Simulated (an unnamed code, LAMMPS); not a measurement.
# Convergence of a linear-scaling basis for polycarbonate of ethylene with Li+ PF6- (capped chains of 4 units) at 300 K (104 atoms)

Aim: test how closely localised support functions follow the reference on polycarbonate of ethylene with Li+ PF6- (capped chains of 4 units) at 300 K (104 atoms), and at what cost. A setting counts as converged where the r.m.s. difference of forces stays under 1 % of the r.m.s. force.

Program: the unnamed code. Level of theory: Kohn-Sham DFT, PBE+D3(BJ), PAW (set soft_2), plane waves. Results are calculated unless marked as measured.

## (1) The starting structure

The cell holds 104 atoms: 28 C, 24 O, 44 H, 1 P, 6 F and 1 Li. Cell: a = 10.342 Å, b = 10.342 Å, c = 10.342 Å, α = 90.0°, β = 90.0°, γ = 90.0°. 2 polycarbonate of ethylene chains of 4 units with methyl end groups, 1 Li+, 1 PF6- placed at random, at 1.38 g/cm³; overlaps pushed apart, then 20 ps at 800 K with stiff harmonic cages for PF6 and BF4 with UFF radii; Joung-Cheatham ions (J. Phys. Chem. B 112, 9020 (2008)); MMFF94 bonds, angles, torsions, charges and radii (Halgren, J. Comput. Chem. 17, 490 (1996)) in harmonic and 12-6 forms; charges of ions scaled by 0.8. Snapshot after 30 ps at 300 K and fixed volume.

Before any run, some limits are plain. The network of contacts between molecules at the start is that of the classical potential that made the cell, and needn't be the one that DFT or experiment would give. The density was typed from a rule of thumb and may lie off the real one at this temperature. Only the Γ point is sampled, in a cell whose shortest periodic width is 10 Å.

## (2) How the cell was made

A classical potential supplies the starting structure, since it reaches far longer times than DFT.

This step: classical MD, stiff harmonic cages for PF6 and BF4 with UFF radii; Joung-Cheatham ions (J. Phys. Chem. B 112, 9020 (2008)); MMFF94 bonds, angles, torsions, charges and radii (Halgren, J. Comput. Chem. 17, 490 (1996)) in harmonic and 12-6 forms; charges of ions scaled by 0.8 (LAMMPS 22 Jul 2025 - Update 4).

File in.lmp:

```
# polycarbonate of ethylene with Li+ PF6-
units real
atom_style full
boundary p p p
bond_style harmonic
angle_style harmonic
dihedral_style opls
improper_style harmonic
special_bonds lj 0 0 0.5 coul 0 0 0.75
read_data data.lmp
neigh_modify delay 0 every 1 check yes one 4000
comm_modify cutoff 12.0
timestep 0.5
thermo_style custom step time temp pe press density
thermo_modify norm yes
# push overlapping molecules apart
pair_style soft 2.6
pair_coeff * * 0.0
variable a equal ramp(1,60)
fix ad all adapt 1 pair soft a * * v_a
velocity all create 800 98783 mom yes dist gaussian
fix lim all nve/limit 0.03
fix lan all langevin 800 800 50 98784 zero yes
thermo 1000
run 3000 post no
unfix ad
pair_style lj/cut/coul/long 9.0
pair_modify mix arithmetic tail yes
pair_coeff 1 1 0.0678 3.3680   # C
pair_coeff 2 2 0.0763 3.0430   # O
pair_coeff 3 3 0.0678 3.4070   # C
pair_coeff 4 4 0.0763 2.9870   # O
pair_coeff 5 5 0.0216 2.5400   # H
pair_coeff 6 6 0.3050 3.6946   # P
# [... 20 lines left out ...]
compute msd all msd com yes
thermo 7500
fix md all nvt temp 300 300 100
run 30000 post no
print "== T300: mean square displacement over the hold $(c_msd[4]:%.2f) A^2"
unfix md
uncompute msd
write_dump all custom T300.dump id type xs ys zs modify sort id
```

Run with:

```sh
lmp -in in.lmp -log none -nocite
```

Numbers of over 12 decimals in the logs are rounded to 6 here.

What it wrote:

```text
LAMMPS (22 Jul 2025 - Update 4)
Reading data file ...
  orthogonal box = (0 0 0) to (10.34175 10.34175 10.34175)
  104 atoms
  orthogonal box = (0 0 0) to (10.34175 10.34175 10.34175)
  112 bonds
  160 angles
  170 dihedrals
  8 impropers
WARNING: Bond/angle/dihedral extent > half of periodic box length
   Step          Time           Temp          PotEng         Press         Density
         0   0              800            0.64349161     4048.4521      1.3760001
      1000   500            707.48686      2.621572       27413.798      1.3760001
      2000   1000           651.93908      2.338171       26359.036      1.3760001
[... 46 lines left out ...]
WARNING: Bond/angle/dihedral extent > half of periodic box length
   Step          Time           Temp          PotEng         Press         Density
[... 2 lines left out ...]
     52500   51500          326.04809     -3.4638448      4190.5552      1.3760001
     60000   59000          302.23055     -3.5623709     -64.969197      1.3760001
     67500   66500          307.85025     -3.563431       3069.0341      1.3760001
     72000   71000          322.44633     -3.5274577     -6432.963       1.3760001
WARNING: Bond/angle/dihedral extent > half of periodic box length
== T300: mean square displacement over the hold 2.81 A^2
```

The input also reads data.lmp (atoms, bonds and types; not printed here).

## (3) Plane-wave single point

The first run uses the default basis; a harder plane-wave run follows as the reference for the support functions.

File input.yaml:

```yaml
crystal:
  lattice:
    - [10.34175, 0.0, 0.0]
    - [0.0, 10.34175, 0.0]
    - [0.0, 0.0, 10.34175]
  atoms:
    - { symbol: C, position: [0.94658, 0.82285, 0.38094] }
    - { symbol: O, position: [0.07528, 0.87859, 0.34972] }
    - { symbol: C, position: [0.1718, 0.7961, 0.36174] }
    - { symbol: O, position: [0.15688, 0.67995, 0.39194] }
    - { symbol: O, position: [0.2903, 0.85143, 0.37296] }
    - { symbol: C, position: [0.29766, 0.98648, 0.35202] }
    - { symbol: C, position: [0.27349, 0.05528, 0.48203] }
    - { symbol: O, position: [0.28352, 0.19696, 0.46215] }
    - { symbol: C, position: [0.30958, 0.26371, 0.56997] }
    - { symbol: O, position: [0.27914, 0.22447, 0.67978] }
    - { symbol: O, position: [0.35194, 0.38119, 0.53577] }
    - { symbol: C, position: [0.39378, 0.45529, 0.65399] }
    - { symbol: C, position: [0.49858, 0.38338, 0.72487] }
    - { symbol: O, position: [0.5981, 0.47529, 0.77057] }
    - { symbol: C, position: [0.687, 0.50566, 0.68314] }
    - { symbol: O, position: [0.67571, 0.46456, 0.57276] }
    - { symbol: O, position: [0.78584, 0.56954, 0.73682] }
    - { symbol: C, position: [0.8945, 0.57679, 0.64562] }
    - { symbol: C, position: [0.00675, 0.48431, 0.67446] }
    - { symbol: O, position: [0.9989, 0.35791, 0.62348] }
    - { symbol: C, position: [0.93846, 0.27161, 0.70509] }
    - { symbol: O, position: [0.88868, 0.29331, 0.81064] }
    - { symbol: O, position: [0.92074, 0.16403, 0.63465] }
    - { symbol: C, position: [0.84414, 0.06297, 0.69291] }
    - { symbol: C, position: [0.7132, 0.07112, 0.6221] }
    - { symbol: C, position: [0.69969, 0.11718, 0.48042] }
    - { symbol: H, position: [0.924, 0.7366, 0.32532] }
    - { symbol: H, position: [0.9475, 0.79926, 0.4883] }
    - { symbol: H, position: [0.87301, 0.89633, 0.36267] }
    - { symbol: H, position: [0.39738, 0.01573, 0.32484] }
    - { symbol: H, position: [0.23966, 0.0206, 0.27366] }
    - { symbol: H, position: [0.18278, 0.03505, 0.52106] }
    - { symbol: H, position: [0.34443, 0.03084, 0.55982] }
    - { symbol: H, position: [0.30902, 0.46342, 0.71534] }
    - { symbol: H, position: [0.42968, 0.55246, 0.62842] }
    - { symbol: H, position: [0.46466, 0.33418, 0.80658] }
    - { symbol: H, position: [0.54542, 0.29967, 0.67858] }
    - { symbol: H, position: [0.87038, 0.56954, 0.54039] }
    - { symbol: H, position: [0.9259, 0.67702, 0.65174] }
    - { symbol: H, position: [0.02552, 0.47861, 0.77944] }
    - { symbol: H, position: [0.09749, 0.52601, 0.6443] }
    - { symbol: H, position: [0.89157, 0.96873, 0.68249] }
    - { symbol: H, position: [0.83027, 0.07746, 0.79328] }
    - { symbol: H, position: [0.63083, 0.10568, 0.68753] }
    - { symbol: H, position: [0.68429, 0.96762, 0.61258] }
    - { symbol: H, position: [0.61317, 0.06874, 0.43245] }
    - { symbol: H, position: [0.68422, 0.22586, 0.47954] }
    - { symbol: H, position: [0.79032, 0.08172, 0.42141] }
    - { symbol: C, position: [0.87951, 0.74976, 0.94911] }
    - { symbol: O, position: [0.99865, 0.71527, 0.88934] }
    - { symbol: C, position: [0.08842, 0.68078, 0.97842] }
    - { symbol: O, position: [0.0761, 0.67764, 0.09449] }
    - { symbol: O, position: [0.18881, 0.63371, 0.91352] }
    - { symbol: C, position: [0.28558, 0.58001, 0.98985] }
    - { symbol: C, position: [0.39536, 0.67261, 0.01983] }
    - { symbol: O, position: [0.45149, 0.70787, 0.90067] }
    - { symbol: C, position: [0.39145, 0.79745, 0.82729] }
    - { symbol: O, position: [0.43356, 0.82376, 0.72112] }
    - { symbol: O, position: [0.30653, 0.86462, 0.89832] }
    - { symbol: C, position: [0.26395, 0.97562, 0.82104] }
    - { symbol: C, position: [0.15402, 0.04482, 0.89378] }
    - { symbol: O, position: [0.20838, 0.10292, 0.00345] }
    - { symbol: C, position: [0.12754, 0.19042, 0.06057] }
    - { symbol: O, position: [0.02259, 0.22636, 0.01779] }
    - { symbol: O, position: [0.17867, 0.22238, 0.1734] }
    - { symbol: C, position: [0.11282, 0.32028, 0.23617] }
    - { symbol: C, position: [0.99352, 0.26104, 0.30604] }
    - { symbol: O, position: [0.91772, 0.36642, 0.35776] }
    - { symbol: C, position: [0.83585, 0.40794, 0.26282] }
    - { symbol: O, position: [0.83889, 0.37452, 0.15109] }
    - { symbol: O, position: [0.76405, 0.50714, 0.3061] }
    - { symbol: C, position: [0.67215, 0.56353, 0.22091] }
    - { symbol: C, position: [0.64897, 0.7023, 0.2599] }
    - { symbol: C, position: [0.60809, 0.71399, 0.39891] }
    - { symbol: H, position: [0.83537, 0.81597, 0.88392] }
    - { symbol: H, position: [0.80843, 0.67068, 0.95537] }
    - { symbol: H, position: [0.8963, 0.80042, 0.04625] }
    - { symbol: H, position: [0.3381, 0.50362, 0.9359] }
    [... 20 atom lines left out ...]
    - { symbol: F, position: [0.76973, 0.12159, 0.09366] }
    - { symbol: F, position: [0.65836, 0.24812, 0.96686] }
    - { symbol: F, position: [0.66018, 0.02684, 0.93082] }
    - { symbol: F, position: [0.46679, 0.13755, 0.9927] }
    - { symbol: F, position: [0.58672, 0.98582, 0.11984] }
    - { symbol: Li, position: [0.85127, 0.29566, 0.98426] }
kpoints:
  mp_grid: { grid: [1, 1, 1] }
hamiltonian:
  xc: pbe
  dispersion: d3bj
scf:
  occupations: { method: gaussian, width: 0.025 }
output:
  forces: true
  stress: true
  populations: intrinsic
  dos:
    method: { smearing: { sigma: 0.15 } }
    de: 0.1
    projected: { site_lists: { C: [C], F: [F], H: [H], Li: [Li], O: [O] } }
  eigenvalues: true
  write_density: true
  write_potential: true
  volumetric_format: npy
  elf: true
```

Run with:

```sh
dft run input.yaml --threads 8 --pin off --max-ram 15872MiB --backend cpu --events-out ev --progress --plain --runs-dir out
```

What it wrote:

```text
Engine: dft, x86_64-unknown-linux-gnu
Pseudopotentials: kind: paw
Pseudopotential: C, paw, valence charge 4, recommended cutoff 420 eV (normal), C.paw
Pseudopotential: O, paw, valence charge 6, recommended cutoff 420 eV (normal), O.paw
Pseudopotential: H, paw, valence charge 1, recommended cutoff 420 eV (normal), H.paw
Pseudopotential: P, paw, valence charge 5, recommended cutoff 420 eV (normal), P.paw
Pseudopotential: F, paw, valence charge 7, recommended cutoff 420 eV (normal), F.paw
Pseudopotential: Li, paw, valence charge 3, recommended cutoff 420 eV (normal), Li.paw
[... 5 lines on functional and potentials left out ...]
Crystal: 104 atoms, lattice volume = 1106.069 Å³
Basis set: ecut = 420 eV, 21631 PW (Γ), exchange–correlation on 144×144×144 points (8 copies of the dense FFT grid, shifted against one another)
Bands: 279, of which v1, the nominal top of the filled ones, is band 175 counted from 1 (174 counted from 0)
Symmetry: 1 space group operations
Space group: P1 (ITA 1), of the structure as read, at distance tolerance 1.0e-4 Å
k-points: 1
[... 13 lines on functional and potentials left out ...]
Initial density: superposition of atomic densities (neutral atoms: chi_scale 0, normalization atom), corrected by the library's trained network
Initial wavefunctions: pseudopotential atomic-orbital guess
Functional: x = pbe(κ = 0.804, μ = 0.219515), c = pbe(β = 0.066725)
SCF iter   1: F=—  HF=-27151.931803 eV  |F-HF|=—  |Δ(HF+E_count)|=         —  Δρ=5.16e-3  dr2=3.89e-1  ethr=1.77e-3  ⟨swp⟩=6.0  Hψ=1297  notcnv=0  defer=58
preconditioner: auto → Resta (q_TF=auto, 2.252 Å⁻¹)  ε∞=2.5  [insulator: Δε(μ)=4.919 eV  Ē_g=17.145 eV  σ=0.025 eV  W_gap=1.00  n_scr=202 (ndim 8)  ℏωp=20.8 eV  f_vac=0.266  D(μ)=0.00/eV (n_scr^D=0)  ε∞_Penn≈2.5]
SCF iter   2: F=—  HF=-27151.839569 eV  |F-HF|=—  |Δ(HF+E_count)|=   9.22e-2  Δρ=2.52e-3  dr2=9.22e-2  ethr=1.11e-4  ⟨swp⟩=3.0  Hψ=406  notcnv=0  defer=97
SCF iter   3: F=—  HF=-27151.824103 eV  |F-HF|=—  |Δ(HF+E_count)|=   1.55e-2  Δρ=1.35e-3  dr2=2.28e-2  ethr=2.63e-5  ⟨swp⟩=4.0  Hψ=341  notcnv=0  defer=97
SCF iter   4: F=—  HF=-27151.819588 eV  |F-HF|=—  |Δ(HF+E_count)|=   4.51e-3  Δρ=6.01e-4  dr2=4.27e-3  ethr=6.52e-6  ⟨swp⟩=2.0  Hψ=359  notcnv=0  defer=97
SCF iter   5: F=—  HF=-27151.818846 eV  |F-HF|=—  |Δ(HF+E_count)|=   7.42e-4  Δρ=2.32e-4  dr2=6.53e-4  ethr=1.22e-6  ⟨swp⟩=2.0  Hψ=350  notcnv=0  defer=97
SCF iter   6: F=—  HF=-27151.818798 eV  |F-HF|=—  |Δ(HF+E_count)|=   4.84e-5  Δρ=1.16e-4  dr2=1.35e-4  ethr=1.87e-7  ⟨swp⟩=2.0  Hψ=346  notcnv=0  defer=97
SCF iter   7: F=—  HF=-27151.818794 eV  |F-HF|=—  |Δ(HF+E_count)|=   4.05e-6  Δρ=3.36e-5  dr2=1.14e-5  ethr=3.85e-8  ⟨swp⟩=3.0  Hψ=347  notcnv=0  defer=97
SCF iter   8: F=—  HF=-27151.819952 eV  |F-HF|=—  |Δ(HF+E_count)|=   1.16e-3  Δρ=1.69e-5  dr2=2.81e-6  ethr=3.27e-9  ⟨swp⟩=2.0  Hψ=454  notcnv=0  defer=97
SCF iter   9: F=—  HF=-27151.819952 eV  |F-HF|=—  |Δ(HF+E_count)|=   1.59e-7  Δρ=6.22e-6  dr2=3.82e-7  ethr=8.02e-10  ⟨swp⟩=2.0  Hψ=355  notcnv=0  defer=97
SCF iter  10: F=-27151.819952 eV  HF=-27151.819952 eV  |F-HF|=1.61e-8  |Δ(HF+E_count)|=   1.70e-8  Δρ=2.04e-6  dr2=4.62e-8  ethr=2.86e-11  ⟨swp⟩=25.0  Hψ=2712  notcnv=0
SCF 1 converged in 10 iterations: F = -27151.819952 eV  dr2 = 4.62e-8
  greatest PAW one-centre occupation: 1.000 electrons in one spin orbital (limit 2), on the Li atom at site 103 (counted from 0), in its partial waves of l = 0
WARN: The input density's exchange-correlation potential varies sharply where the density is thin. Do not read a vacuum level from v_tot or v_xc, or from such a field of the output density. On a cell that repeats whose density bears no net charge and no dipole along the vacuum's axis use v_es (v_loc + v_h of the components); [...]
SCF converged after 10 iterations
Free energy (F): -27151.819952 eV
Harris-Foulkes:  -27151.819952 eV  (|F-HF|=1.61e-8)
Internal energy: -27151.819952 eV  (E = F + TS)
E sigma→0 (E₀):  -27151.819952 eV
Fermi energy:    1.745964 eV
--- Per-component energies (eV) ---
  E_band       = -3028.718738
  E_kinetic    = 8703.979442
  E_local      = -31476.118108  (includes V_loc(G=0)·N_el)
  E_nonlocal   = 2421.742996
  E_hartree    = 11960.575224
  E_xc         = -4043.417453
  E_vxc        = -5097.641574  (∫ρ·V_xc dr)
  E_paw        = -8398.766196  (= ΣΔE_a)
  E_vpaw       = -1501.845745  (= ΣTr[D̂ρ^β])
  E_aug_tail   = 0.011686  (compensation charges beyond the density's cutoff)
  E_ewald      = -6314.294801
  E_disp       = -5.532741  (pairwise vdW)
  E_smearing   = -0.000000  (= −TS)
  E_closure    = -0.000000  (closes the sum)
  Σ components = -27151.819952   (vs F -27151.819952, Δ=0.00e0)
--- Forces (eV/Å), atoms counted from 1 ---
  atom   1  C      0.65181964     0.13193019     1.23891870
  atom   2  O     -1.63094254     0.51610885    -0.56448045
  atom   3  C      0.11729028    -3.13890248     2.75945769
  atom   4  O      0.55415323     1.93316139    -1.10583452
  atom   5  O     -0.30986426    -0.47380053    -0.94035545
  atom   6  C      1.63708599     1.56463311     1.09472550
  atom   7  C      1.67744374     0.96218440    -0.13319399
  atom   8  O      0.53554951    -0.90646338    -0.48918424
  atom   9  C     -1.89535936    -0.40986676     0.84773521
  atom  10  O      1.10076529     0.78523906    -1.21250388
  atom  11  O      0.69600091     0.54708297     1.20098181
  atom  12  C     -0.09217596    -0.50281737    -0.81030016
  atom  13  C      1.54821525     0.44892762    -0.26860654
  atom  14  O     -0.70140087    -0.26548388     1.34361307
[...]
atom 103  F     -0.43874231     0.31773712     1.24375331
  atom 104  Li    -0.19755769    -0.28699021     0.49580759
  max |Σ_I F_I| component: 6.55e-5 eV/Å
--- Stress (GPa, compression-positive) ---
        0.530305      -0.231443       0.109228
       -0.231445      -0.164199       0.128712
        0.109226       0.128712       1.057515
  P = ⅓ Tr σ = 0.4745 GPa (4.745 kbar)
--- Band table (eV) ---
  k-point 0: bands = ["-43.5427", "-25.5164", "-23.7739", "-23.6935", [... 263 levels ...], "11.4339", "11.5141", "11.5461", "11.6508", "11.7025", "11.7837", "11.8209", "11.8428", "11.8685", "11.8951", "11.9995", "12.0867"]
--- intrinsic populations: 104 sites ---
  site symbol       q [e]
     0      C      4.2785
     1      O      6.3376
     2      C      3.3437
[...]
103     Li      2.2295
  spilling = -0.000000 (of n_electrons = 350.000000)
```

It took 4.2 s on 8 threads of Intel Xeon Platinum 8488C (Sapphire Rapids), shared host; peak memory 1.4 GiB; 28 s of CPU time.

The column dr2 measures how far the density is from self-consistency, as an energy; F and HF (Harris–Foulkes) agree once it is small.

The program notes that the exchange-correlation potential is rough where the density is thin.

Read from the output:

* free energy: -27151.8200 eV
* free energy per atom: -261.0752 eV/atom
* SCF cycles: 10
* pressure: 0.4745 GPa
* r.m.s. force component: 0.8763 eV/Å
* longest force: 4.181 eV/Å
* Fermi energy: 1.746 eV
* gap (highest filled to lowest empty level): 4.904 eV

The r.m.s. force component of 0.88 eV/Å and the pressure of 0.47 GPa set the scale for the differences below.

## (4) Plane waves at 750 eV (750 eV)

The grid of the support functions holds more waves than the default cutoff, so they are judged against a harder plane-wave run.

input.yaml, the sections that differ from step 3:

```yaml
output:
  forces: true
  eigenvalues: true
basis:
  ecutwfc: "750 eV"
# crystal, kpoints, hamiltonian, scf: as in step 3
```

What it wrote:

```text
[...]
Crystal: 104 atoms, lattice volume = 1106.069 Å³
Basis set: ecut = 750 eV, 51627 PW (Γ), exchange–correlation on 192×192×192 points (8 copies of the dense FFT grid, shifted against one another)
Bands: 279, of which v1, the nominal top of the filled ones, is band 175 counted from 1 (174 counted from 0)
Symmetry: 1 space group operations
[...]
k-points: 1
[...]
SCF iter   1: F=—  HF=-27152.368797 eV  |F-HF|=—  |Δ(HF+E_count)|=         —  Δρ=5.27e-3  dr2=3.90e-1  ethr=1.77e-3  ⟨swp⟩=6.0  Hψ=1297  notcnv=0  defer=59
[...]
SCF iter   3: F=—  HF=-27152.254081 eV  |F-HF|=—  |Δ(HF+E_count)|=   1.62e-2  Δρ=1.25e-3  dr2=1.99e-2  ethr=2.67e-5  ⟨swp⟩=4.0  Hψ=340  notcnv=0  defer=21
automatic band count: iteration 3 solves 203 bands in place of 279: the levels show a gap, and the empty bands left out lie too high to hold charge; the band table lists the bands solved (type scf.n_extra_bands for more)
SCF iter   4: F=—  HF=-27152.250439 eV  |F-HF|=—  |Δ(HF+E_count)|=   3.64e-3  Δρ=6.36e-4  dr2=4.56e-3  ethr=5.68e-6  ⟨swp⟩=3.0  Hψ=367  notcnv=0  defer=21
SCF iter   5: F=—  HF=-27152.249649 eV  |F-HF|=—  |Δ(HF+E_count)|=   7.90e-4  Δρ=2.22e-4  dr2=6.17e-4  ethr=1.30e-6  ⟨swp⟩=2.0  Hψ=352  notcnv=0  defer=21
[...]
SCF iter   9: F=—  HF=-27152.251098 eV  |F-HF|=—  |Δ(HF+E_count)|=   9.50e-8  Δρ=5.93e-6  dr2=3.59e-7  ethr=7.49e-10  ⟨swp⟩=2.0  Hψ=355  notcnv=0  defer=21
SCF iter  10: F=-27152.251098 eV  HF=-27152.251098 eV  |F-HF|=1.68e-8  |Δ(HF+E_count)|=   1.01e-8  Δρ=2.04e-6  dr2=4.59e-8  ethr=2.86e-11  ⟨swp⟩=15.0  Hψ=1002  notcnv=0
SCF 1 converged in 10 iterations: F = -27152.251098 eV  dr2 = 4.59e-8
[...]
SCF converged after 10 iterations
Free energy (F): -27152.251098 eV
[...]
Internal energy: -27152.251098 eV  (E = F + TS)
E sigma→0 (E₀):  -27152.251098 eV
Fermi energy:    1.745222 eV
[...]
Σ components = -27152.251098   (vs F -27152.251098, Δ=0.00e0)
--- Forces (eV/Å), atoms counted from 1 ---
  atom   1  C      0.64389705     0.12923945     1.23981225
  atom   2  O     -1.62578995     0.51334661    -0.56458233
  atom   3  C      0.11598880    -3.14235809     2.76093818
  atom   4  O      0.55519920     1.94181524    -1.10787817
[...]
atom 104  Li    -0.19823276    -0.28729189     0.49623008
  max |Σ_I F_I| component: 4.44e-5 eV/Å
--- Band table (eV) ---
[...]
```

Elapsed: 5.1 s, on 8 threads; peak memory 2.7 GiB.

Forces differ from the reference by 5.2 meV/Å r.m.s., 0.59 % of their size, within a tolerance of 1 %; the energy by -4.1 meV/atom.

(Continued in part 2 of 4.)

[Logs are printed without paths, hosts, clocks, repeated set-up lines and the standing remarks that a program may print on its own settings, such as how far it seeks lower states.]

[Hosts, paths, dates, database ids (printed as entryN), source tags and the programs' standing remarks are cut or masked in the printed files.]

[The MMFF94 radii named for the starting cell were scaled by 0.96; in molecules described by MMFF94, hydrogen bound to N, O or S took a small fixed 12-6 site in their place.]
